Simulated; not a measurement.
Entries from a set of simulations; values are calculated unless marked as measured.

### Bands by layer and vacuum level of monolayer T-TiS2

The cell holds 3 atoms: 2 S and 1 Ti. Its edges and angles: a = 3.412 Å, b = 3.412 Å, c = 17.848 Å, α = 90.0°, β = 90.0°, γ = 120.0°. It derives from TiS2. How the cell was made: sheets cut from a layered crystal; 1 sheet.; then relaxed. Regions: L1, 1 atom (1 S); L2, 1 atom (1 Ti); L3, 1 atom (1 S). Vacuum lies along c.

```yaml
method: DFT, PBEsol, plane-wave PAW, default files, scalar-relativistic (and 1 further level or step)
program: unnamed code
settings_of_one_run: cutoff 420 eV, 12×12×1 k-mesh, Fermi-Dirac occupations, smearing width 0.02 eV, photon energies (21.2, 150, 1486.7, 5950, 9251.7) eV, gaussian fwhm 0.45 eV, lorentzian fwhm at zero 0.2 eV, lorentzian slope 0.08 eV per eV, sample temperature 77 K, light unpolarised, analyser angle 60 deg from the beam (unpolarised) or the polarisation (linear), emission gaussian fwhm 0.5 eV, emission angle 60 deg from the normal, DOS method Gaussian, spectral half width 0.2 eV, supercell matrix ([1, 0, 0], [0, 1, 0], [0, 0, 1]), primitive lattice ([3.412, 0.0, 0.0], [-1.706, 2.954879, 0.0], [0.0, 0.0, 17.8475]) Å, paw
cost: 4 runs, 27 s in all on 4 threads of Intel Xeon at 2.70GHz, shared host (the runs of this entry)
notes: The program’s warnings: xc potential rough in thin density. The affinity uses the Kohn–Sham gap, which is too small, so the true affinity is lower and the true ionisation potential usually higher.
ionisation_potential: 5.79 eV
electron_affinity_kohn_sham: 5.72 eV
```

The valence top of monolayer T-TiS2 lies 5.79 eV below the vacuum and the lowest empty level 5.72 eV. The gap on the path is indirect, from Γ to M.

[Logs are printed without paths, hosts, clocks, repeated set-up lines and the standing remarks that a program may print on its own settings, such as how far it seeks lower states.]

[Hosts, paths, dates, database ids (printed as entryN), source tags and the programs' standing remarks are cut or masked in the printed files.]

[Maps of the electrostatic potential energy from the program leave out the sawtooth potential of an applied field or a dipole correction, so their vacuum need not be flat; work functions include it.]
